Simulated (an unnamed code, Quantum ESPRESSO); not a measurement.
# Monolayer H-MoTe2: surface electronic structure, part 5 of 7

How far below the vacuum do the levels of monolayer H-MoTe2 lie, and where along the normal do they sit?

From the literature, measured:
- Band energy, valence band maximum at K minus valence band top at Gamma: 0.615 eV (ARPES (He I, 21.2 eV); pristine exfoliated monolayer, measured at 30-40 K). “Direct Measurement of the Electronic Structure and band gap nature of atomic-layer-thick 2H-MoTe2”, 2020, arxiv:2001.05894.
- Spin–orbit splitting, valence band spin splitting at K: 212 meV (ARPES, Gaussian fit of EDC; pristine exfoliated monolayer, measured at 30-40 K). “Direct Measurement of the Electronic Structure and band gap nature of atomic-layer-thick 2H-MoTe2”, 2020, arxiv:2001.05894.

The unnamed code and Quantum ESPRESSO 7.5; DFT, LDA, plane-wave PAW, default files, scalar-relativistic (the session's first sound run).

So far. Step 3 (Layer-resolved bands, DOS and potential): The largest force component on a free atom is 0.129 eV/Å, so the geometry isn't quite at rest for these settings.

**8. Projected DOS and spectra**

Level of this step: DFT, LDA, plane waves, ultrasoft GBRV pseudopotentials, scalar-relativistic (Quantum ESPRESSO).

projwfc.x splits the states by atom and shell, which the spectra need, since each shell has its own cross section.

Input file projwfc.in:

```
&projwfc
  prefix = 'pes'
  outdir = './tmp'
  filpdos = 'pes'
  ngauss = 0
  degauss = 0.00882
  DeltaE = 0.05
  Emin = -29.21
  Emax = 12.79
/
```

Launch:

```
> OMP_NUM_THREADS=1 mpirun -n 4 projwfc.x -in projwfc.in > projwfc.out
```

The program printed:

```text
[banner, memory and clock lines left out]
Program PROJWFC v.7.5 starts

          URL

     ./tmp/pes.save/

     IMPORTANT: XC functional enforced from input :
     Exchange-correlation= PZ
                           (   1   1   0   0   0   0   0)
     Any further DFT definition will be discarded
     Please, verify this is what you really want

     negative rho (up, down):  2.455E-03 0.000E+00

     Gaussian broadening (read from input): ngauss,degauss=   0    0.008820

     Calling projwave ....
     one sub-group per band group will be used

     linear algebra parallelized on   4 procs

  Problem Sizes
  natomwfc =           21
  nx       =           11
  nbnd     =           21
  nkstot   =           19
  npwx     =         1518
  nkb      =           44

     Atomic states used for projection
     (read from pseudopotential files):

     state #   1: atom   1 (Te ), wfc  1 (l=0 m= 1)
     state #   2: atom   1 (Te ), wfc  2 (l=1 m= 1)
     state #   3: atom   1 (Te ), wfc  2 (l=1 m= 2)
     state #   4: atom   1 (Te ), wfc  2 (l=1 m= 3)
     state #   5: atom   2 (Mo ), wfc  1 (l=0 m= 1)
     state #   6: atom   2 (Mo ), wfc  2 (l=1 m= 1)
     state #   7: atom   2 (Mo ), wfc  2 (l=1 m= 2)
     state #   8: atom   2 (Mo ), wfc  2 (l=1 m= 3)
     state #   9: atom   2 (Mo ), wfc  3 (l=2 m= 1)
     state #  10: atom   2 (Mo ), wfc  3 (l=2 m= 2)
     state #  11: atom   2 (Mo ), wfc  3 (l=2 m= 3)
     state #  12: atom   2 (Mo ), wfc  3 (l=2 m= 4)
     state #  13: atom   2 (Mo ), wfc  3 (l=2 m= 5)
     state #  14: atom   2 (Mo ), wfc  4 (l=0 m= 1)
     state #  15: atom   2 (Mo ), wfc  5 (l=1 m= 1)
     state #  16: atom   2 (Mo ), wfc  5 (l=1 m= 2)
     state #  17: atom   2 (Mo ), wfc  5 (l=1 m= 3)
     state #  18: atom   3 (Te ), wfc  1 (l=0 m= 1)
     state #  19: atom   3 (Te ), wfc  2 (l=1 m= 1)
     state #  20: atom   3 (Te ), wfc  2 (l=1 m= 2)
     state #  21: atom   3 (Te ), wfc  2 (l=1 m= 3)

 k =   0.0000000000  0.0000000000  0.0000000000
==== e(   1) =   -60.32080 eV ====
     psi = 0.973*[#   5]+0.010*[#   2]+0.010*[#  19]+0.004*[#  14]+0.002*[#   1]
          +0.002*[#  18]
    |psi|^2 = 1.000
==== e(   2) =   -34.52138 eV ====
     psi = 0.984*[#   6]+0.004*[#  15]+0.003*[#   2]+0.003*[#  19]+0.003*[#   1]
          +0.003*[#  18]
    |psi|^2 = 1.000
==== e(   3) =   -34.42923 eV ====
     psi = 0.494*[#   7]+0.494*[#   8]+0.005*[#  16]+0.005*[#  17]
    |psi|^2 = 1.000
==== e(   4) =   -34.42923 eV ====
     psi = 0.494*[#   7]+0.494*[#   8]+0.005*[#  16]+0.005*[#  17]
    |psi|^2 = 1.000
==== e(   5) =   -12.49125 eV ====
     psi = 0.366*[#  14]+0.306*[#   1]+0.306*[#  18]+0.009*[#   5]+0.005*[#   2]
          +0.005*[#  19]+0.002*[#   9]
    |psi|^2 = 0.999
==== e(   6) =   -11.41208 eV ====
     psi = 0.438*[#  15]+0.276*[#   1]+0.276*[#  18]+0.009*[#   6]
    |psi|^2 = 0.999
==== e(   7) =    -4.78915 eV ====
     psi = 0.310*[#   2]+0.310*[#  19]+0.214*[#   9]+0.061*[#  14]+0.039*[#   1]
          +0.039*[#  18]+0.014*[#   5]
    |psi|^2 = 0.987
==== e(   8) =    -1.64320 eV ====
     psi = 0.373*[#  12]+0.373*[#  13]+0.061*[#   3]+0.061*[#   4]+0.061*[#  20]
          +0.061*[#  21]+0.001*[#  16]+0.001*[#  17]
    |psi|^2 = 0.992
==== e(   9) =    -1.64320 eV ====
     psi = 0.373*[#  12]+0.373*[#  13]+0.061*[#   3]+0.061*[#   4]+0.061*[#  20]
          +0.061*[#  21]+0.001*[#  16]+0.001*[#  17]
    |psi|^2 = 0.992
==== e(  10) =    -1.30772 eV ====
     psi = 0.494*[#   2]+0.494*[#  19]+0.006*[#   6]
    |psi|^2 = 0.995
==== e(  11) =    -0.78790 eV ====
     psi = 0.376*[#  10]+0.376*[#  11]+0.060*[#   3]+0.060*[#   4]+0.060*[#  20]
          +0.060*[#  21]
    |psi|^2 = 0.991
==== e(  12) =    -0.78790 eV ====
     psi = 0.376*[#  10]+0.376*[#  11]+0.060*[#   3]+0.060*[#   4]+0.060*[#  20]
          +0.060*[#  21]
    |psi|^2 = 0.991
==== e(  13) =    -0.06823 eV ====
     psi = 0.731*[#   9]+0.112*[#   2]+0.112*[#  19]+0.007*[#   1]+0.007*[#  18]
          +0.002*[#   5]
    |psi|^2 = 0.970
==== e(  14) =     3.28130 eV ====
     psi = 0.187*[#   3]+0.187*[#   4]+0.187*[#  20]+0.187*[#  21]+0.113*[#  10]
          +0.113*[#  11]
    |psi|^2 = 0.975
==== e(  15) =     3.28130 eV ====
     psi = 0.187*[#   3]+0.187*[#   4]+0.187*[#  20]+0.187*[#  21]+0.113*[#  10]
          +0.113*[#  11]
    |psi|^2 = 0.975
==== e(  16) =     3.60834 eV ====
     psi = 0.180*[#   3]+0.180*[#   4]+0.180*[#  20]+0.180*[#  21]+0.118*[#  12]
          +0.118*[#  13]+0.017*[#  16]+0.017*[#  17]
    |psi|^2 = 0.990
[...]
psi = 0.180*[#   3]+0.180*[#   4]+0.180*[#  20]+0.180*[#  21]+0.118*[#  12]
          +0.118*[#  13]+0.017*[#  16]+0.017*[#  17]
[...]
psi = 0.088*[#  14]+0.025*[#   1]+0.025*[#  18]+0.017*[#   9]+0.011*[#   2]
          +0.011*[#  19]
[...]
psi = 0.040*[#  15]+0.014*[#   1]+0.014*[#  18]
[...]
psi = 0.154*[#  14]+0.040*[#   1]+0.040*[#  18]+0.018*[#   2]+0.018*[#  19]
          +0.010*[#   9]
[...]
psi = 0.236*[#  14]+0.056*[#   1]+0.056*[#  18]+0.019*[#   2]+0.019*[#  19]
          +0.002*[#   9]
[...]
k =   0.0000000000  0.0962250449  0.0000000000
[...]
+0.001*[#   1]+0.001*[#  14]+0.001*[#  18]
[...]
+0.003*[#  18]
[...]
psi = 0.494*[#   7]+0.494*[#   8]+0.005*[#  16]+0.005*[#  17]
[...]
+0.010*[#   5]+0.004*[#   2]+0.004*[#  19]+0.002*[#   3]+0.002*[#   4]
          +0.002*[#   9]+0.002*[#  20]+0.002*[#  21]
[...]
+0.003*[#  11]
[...]
+0.037*[#  18]+0.013*[#   5]+0.002*[#  12]+0.002*[#  13]+0.002*[#  16]
          +0.002*[#  17]+0.001*[#   3]+0.001*[#   4]+0.001*[#  20]+0.001*[#  21]

[...]
+0.067*[#  21]+0.015*[#  14]+0.007*[#   1]+0.007*[#  18]+0.002*[#  16]
          +0.002*[#  17]
[...]
+0.021*[#   4]+0.021*[#  20]+0.021*[#  21]+0.004*[#  15]+0.003*[#   6]

[...]
+0.064*[#  21]+0.003*[#  16]+0.003*[#  17]
[...]
+0.066*[#  21]
[...]
+0.055*[#   4]+0.055*[#  20]+0.055*[#  21]+0.004*[#  15]+0.003*[#   6]

[...]
+0.007*[#  12]+0.007*[#  13]+0.003*[#  16]+0.003*[#  17]+0.001*[#   5]
          +0.001*[#   3]+0.001*[#   4]+0.001*[#  20]+0.001*[#  21]+0.001*[#  14]

[...]
+0.145*[#  11]+0.025*[#   1]+0.025*[#  18]+0.017*[#  15]+0.002*[#   2]
          +0.002*[#  19]
[...]
+0.001*[#   4]+0.001*[#  20]+0.001*[#  21]
[...]
+0.002*[#   7]+0.002*[#   8]
[...]
+0.002*[#   7]+0.002*[#   8]
[...]
+0.094*[#  21]+0.020*[#  16]+0.020*[#  17]
[...]
+0.007*[#  11]+0.006*[#   6]
[...]
+0.012*[#  17]+0.011*[#  14]+0.010*[#   1]+0.010*[#  18]
[...]
+0.009*[#  18]+0.008*[#  14]
[...]
+0.137*[#  21]+0.014*[#  16]+0.014*[#  17]
[...]
k =   0.0000000000  0.3849001795  0.0000000000
[...]
+0.001*[#  16]+0.001*[#  17]+0.001*[#   1]+0.001*[#  18]
[...]
+0.001*[#   1]+0.001*[#  18]+0.001*[#   2]+0.001*[#  19]
[...]
+0.001*[#   4]+0.001*[#  20]+0.001*[#  21]
[...]
+0.003*[#  19]+0.002*[#   9]
[...]
+0.013*[#  18]+0.003*[#   6]
[...]
+0.003*[#   7]+0.003*[#   8]
[...]
+0.010*[#  15]+0.004*[#   6]
[...]
+0.127*[#  21]+0.030*[#  16]+0.030*[#  17]
[...]
+0.003*[#   1]+0.003*[#  18]
[...]
+0.102*[#  21]+0.010*[#  16]+0.010*[#  17]
[...]
+0.002*[#  11]+0.002*[#  19]
[...]
+0.002*[#   3]+0.002*[#   4]+0.002*[#  20]+0.002*[#  21]
[...]
k =   0.0000000000  0.4811252244  0.0000000000
[...]
+0.005*[#  16]+0.005*[#  17]+0.001*[#   1]+0.001*[#  18]
[...]
+0.003*[#   3]+0.003*[#   4]+0.003*[#  20]+0.003*[#  21]
[...]
k =   0.0000000000 -0.5773502692  0.0000000000
[...]
+0.001*[#   3]+0.001*[#   4]+0.001*[#  20]+0.001*[#  21]
[...]
k =   0.0833333333  0.1443375673  0.0000000000
[...]
psi = 0.494*[#   7]+0.494*[#   8]+0.005*[#  16]+0.005*[#  17]
[...]
+0.006*[#  17]+0.004*[#   2]+0.004*[#  19]+0.002*[#   5]
[...]
k =   0.0833333333  0.2405626122  0.0000000000
[...]
psi = 0.494*[#   7]+0.494*[#   8]+0.004*[#  16]+0.004*[#  17]
[...]
k =   0.0833333333  0.3367876571  0.0000000000
[...]
k =   0.0833333333  0.4330127019  0.0000000000
[...]
k =   0.0833333333  0.5292377468  0.0000000000
[...]
k =   0.1666666667  0.2886751346  0.0000000000
[...]
k =   0.1666666667  0.3849001795  0.0000000000
[...]
k =   0.1666666667  0.4811252244  0.0000000000
[...]
+0.010*[#  16]+0.010*[#  17]+0.002*[#   1]+0.002*[#  18]
[...]
+0.013*[#  16]+0.013*[#  17]+0.001*[#   1]+0.001*[#  18]
[...]
k =   0.1666666667  0.5773502692  0.0000000000
[...]
+0.106*[#  21]+0.018*[#  15]+0.003*[#   1]+0.003*[#  18]
[...]
k =   0.2500000000  0.4330127019  0.0000000000
[...]
+0.003*[#   3]+0.003*[#   4]+0.003*[#  20]+0.003*[#  21]
[...]
+0.024*[#  15]+0.003*[#   6]
[...]
+0.002*[#  16]+0.002*[#  17]+0.001*[#   1]+0.001*[#  18]
[...]
+0.003*[#  16]+0.003*[#  17]
[...]
+0.013*[#  17]+0.002*[#   9]+0.001*[#   1]+0.001*[#  18]
[...]
+0.015*[#  19]+0.009*[#   5]+0.003*[#   9]
[...]
k =   0.2500000000  0.5292377468  0.0000000000
[...]
+0.004*[#  21]+0.002*[#  16]+0.002*[#  17]
[...]
+0.002*[#  18]+0.001*[#  16]+0.001*[#  17]
[...]
+0.001*[#   7]+0.001*[#   8]
[...]
+0.011*[#  15]+0.001*[#   6]
[...]
+0.003*[#   2]+0.003*[#  19]
[...]
+0.002*[#  16]+0.002*[#  17]
[...]
+0.007*[#  21]+0.003*[#   9]+0.002*[#   1]+0.002*[#  18]
[...]
+0.034*[#  20]+0.034*[#  21]+0.029*[#  12]+0.029*[#  13]+0.008*[#   9]
          +0.008*[#   2]+0.008*[#  19]+0.007*[#   5]
[...]
+0.027*[#  20]+0.027*[#  21]+0.016*[#  12]+0.016*[#  13]+0.008*[#   5]
          +0.005*[#   2]+0.005*[#  19]+0.003*[#   9]+0.001*[#   1]+0.001*[#  18]

[...]
+0.001*[#   1]+0.001*[#   3]+0.001*[#   4]+0.001*[#  18]+0.001*[#  20]
[...]
+0.019*[#   2]+0.019*[#  19]+0.003*[#   3]+0.003*[#   4]+0.003*[#  20]
          +0.003*[#  21]+0.003*[#  12]+0.003*[#  13]+0.002*[#   9]
[...]
k =   0.3333333333  0.5773502692  0.0000000000
[...]
+0.002*[#  21]
[...]
+0.003*[#  21]
[...]
+0.028*[#  13]+0.005*[#   2]+0.005*[#  19]+0.004*[#   7]+0.004*[#   8]

[...]
psi = 0.429*[#   1]+0.429*[#  18]+0.071*[#  10]+0.071*[#  11]
[...]
+0.149*[#  21]
[...]
+0.140*[#   9]+0.005*[#   5]
[...]
+0.125*[#  17]+0.042*[#  12]+0.042*[#  13]+0.005*[#   7]+0.005*[#   8]

[...]
+0.054*[#  18]+0.014*[#  16]+0.014*[#  17]+0.003*[#   7]+0.003*[#   8]

[...]
+0.007*[#   6]
[...]
+0.033*[#  18]
[...]
+0.042*[#  21]+0.009*[#  16]+0.009*[#  17]
[...]
==== e(  14) =     1.18961 eV ====
     psi = 0.831*[#   9]+0.077*[#  14]+0.019*[#   3]+0.019*[#   4]+0.019*[#  20]
          +0.019*[#  21]
    |psi|^2 = 0.985
==== e(  15) =     2.23874 eV ====
     psi = 0.272*[#  10]+0.272*[#  11]+0.095*[#   3]+0.095*[#   4]+0.095*[#  20]
          +0.095*[#  21]
    |psi|^2 = 0.924
==== e(  16) =     2.77661 eV ====
     psi = 0.342*[#  12]+0.342*[#  13]+0.132*[#   2]+0.132*[#  19]+0.017*[#  16]
          +0.017*[#  17]+0.002*[#   1]+0.002*[#  18]
    |psi|^2 = 0.988
==== e(  17) =     4.37454 eV ====
     psi = 0.244*[#  10]+0.244*[#  11]+0.213*[#   2]+0.213*[#  19]+0.038*[#   1]
          +0.038*[#  18]
    |psi|^2 = 0.989
==== e(  18) =     5.29302 eV ====
     psi = 0.215*[#  16]+0.215*[#  17]+0.040*[#  12]+0.040*[#  13]+0.028*[#   3]
          +0.028*[#   4]+0.028*[#  20]+0.028*[#  21]
    |psi|^2 = 0.625
==== e(  19) =     5.47339 eV ====
     psi = 0.449*[#  14]+0.040*[#   3]+0.040*[#   4]+0.040*[#  20]+0.040*[#  21]
          +0.016*[#   9]+0.013*[#   5]
    |psi|^2 = 0.639
==== e(  20) =     7.64843 eV ====
     psi = 0.022*[#  15]+0.002*[#   3]+0.002*[#   4]+0.002*[#  20]+0.002*[#  21]

    |psi|^2 = 0.031
==== e(  21) =     8.72963 eV ====
     psi = 0.172*[#  16]+0.172*[#  17]+0.034*[#   1]+0.034*[#  18]+0.023*[#   2]
          +0.023*[#  19]+0.005*[#  12]+0.005*[#  13]
    |psi|^2 = 0.471

Lowdin Charges:

     Atom #   1: total charge =   5.4071, s =  1.5674,
     Atom #   1: total charge =   5.4071, p =  3.8397, pz=  1.4494, px=  1.1952, py=  1.1952,
     Atom #   1: total charge =   5.4071, d =  0.0000, dz2=  0.0000, dxz=  0.0000, dyz=  0.0000, dx2-y2=  0.0000, dxy=  0.0000,
     Atom #   2: total charge =  15.0681, s =  2.4302,
     Atom #   2: total charge =  15.0681, p =  7.3510, pz=  2.4953, px=  2.4279, py=  2.4279,
     Atom #   2: total charge =  15.0681, d =  5.2868, dz2=  1.0907, dxz=  1.0479, dyz=  1.0479, dx2-y2=  1.0502, dxy=  1.0502,
     Atom #   3: total charge =   5.4071, s =  1.5674,
     Atom #   3: total charge =   5.4071, p =  3.8397, pz=  1.4494, px=  1.1952, py=  1.1952,
     Atom #   3: total charge =   5.4071, d =  0.0000, dz2=  0.0000, dxz=  0.0000, dyz=  0.0000, dx2-y2=  0.0000, dxy=  0.0000,
     Spilling Parameter:   0.0045
```

Hardware: 4 MPI ranks of Intel Xeon 6975P-C (Granite Rapids), shared host.

This step gave:

| Item | Value |
| --- | --- |
| gap from the DOS mesh | 0.992 eV |
| share of occupied states in no projected shell | 0.0066 of the occupied states in the window |

(Continued in part 6 of 7.)

[Logs are printed without paths, hosts, clocks, repeated set-up lines and the standing remarks that a program may print on its own settings, such as how far it seeks lower states.]

[Hosts, paths, dates, database ids (printed as entryN), source tags and the programs' standing remarks are cut or masked in the printed files.]

[Maps of the electrostatic potential energy from the unnamed code leave out the sawtooth potential of an applied field or a dipole correction, so their vacuum need not be flat; work functions include it.]
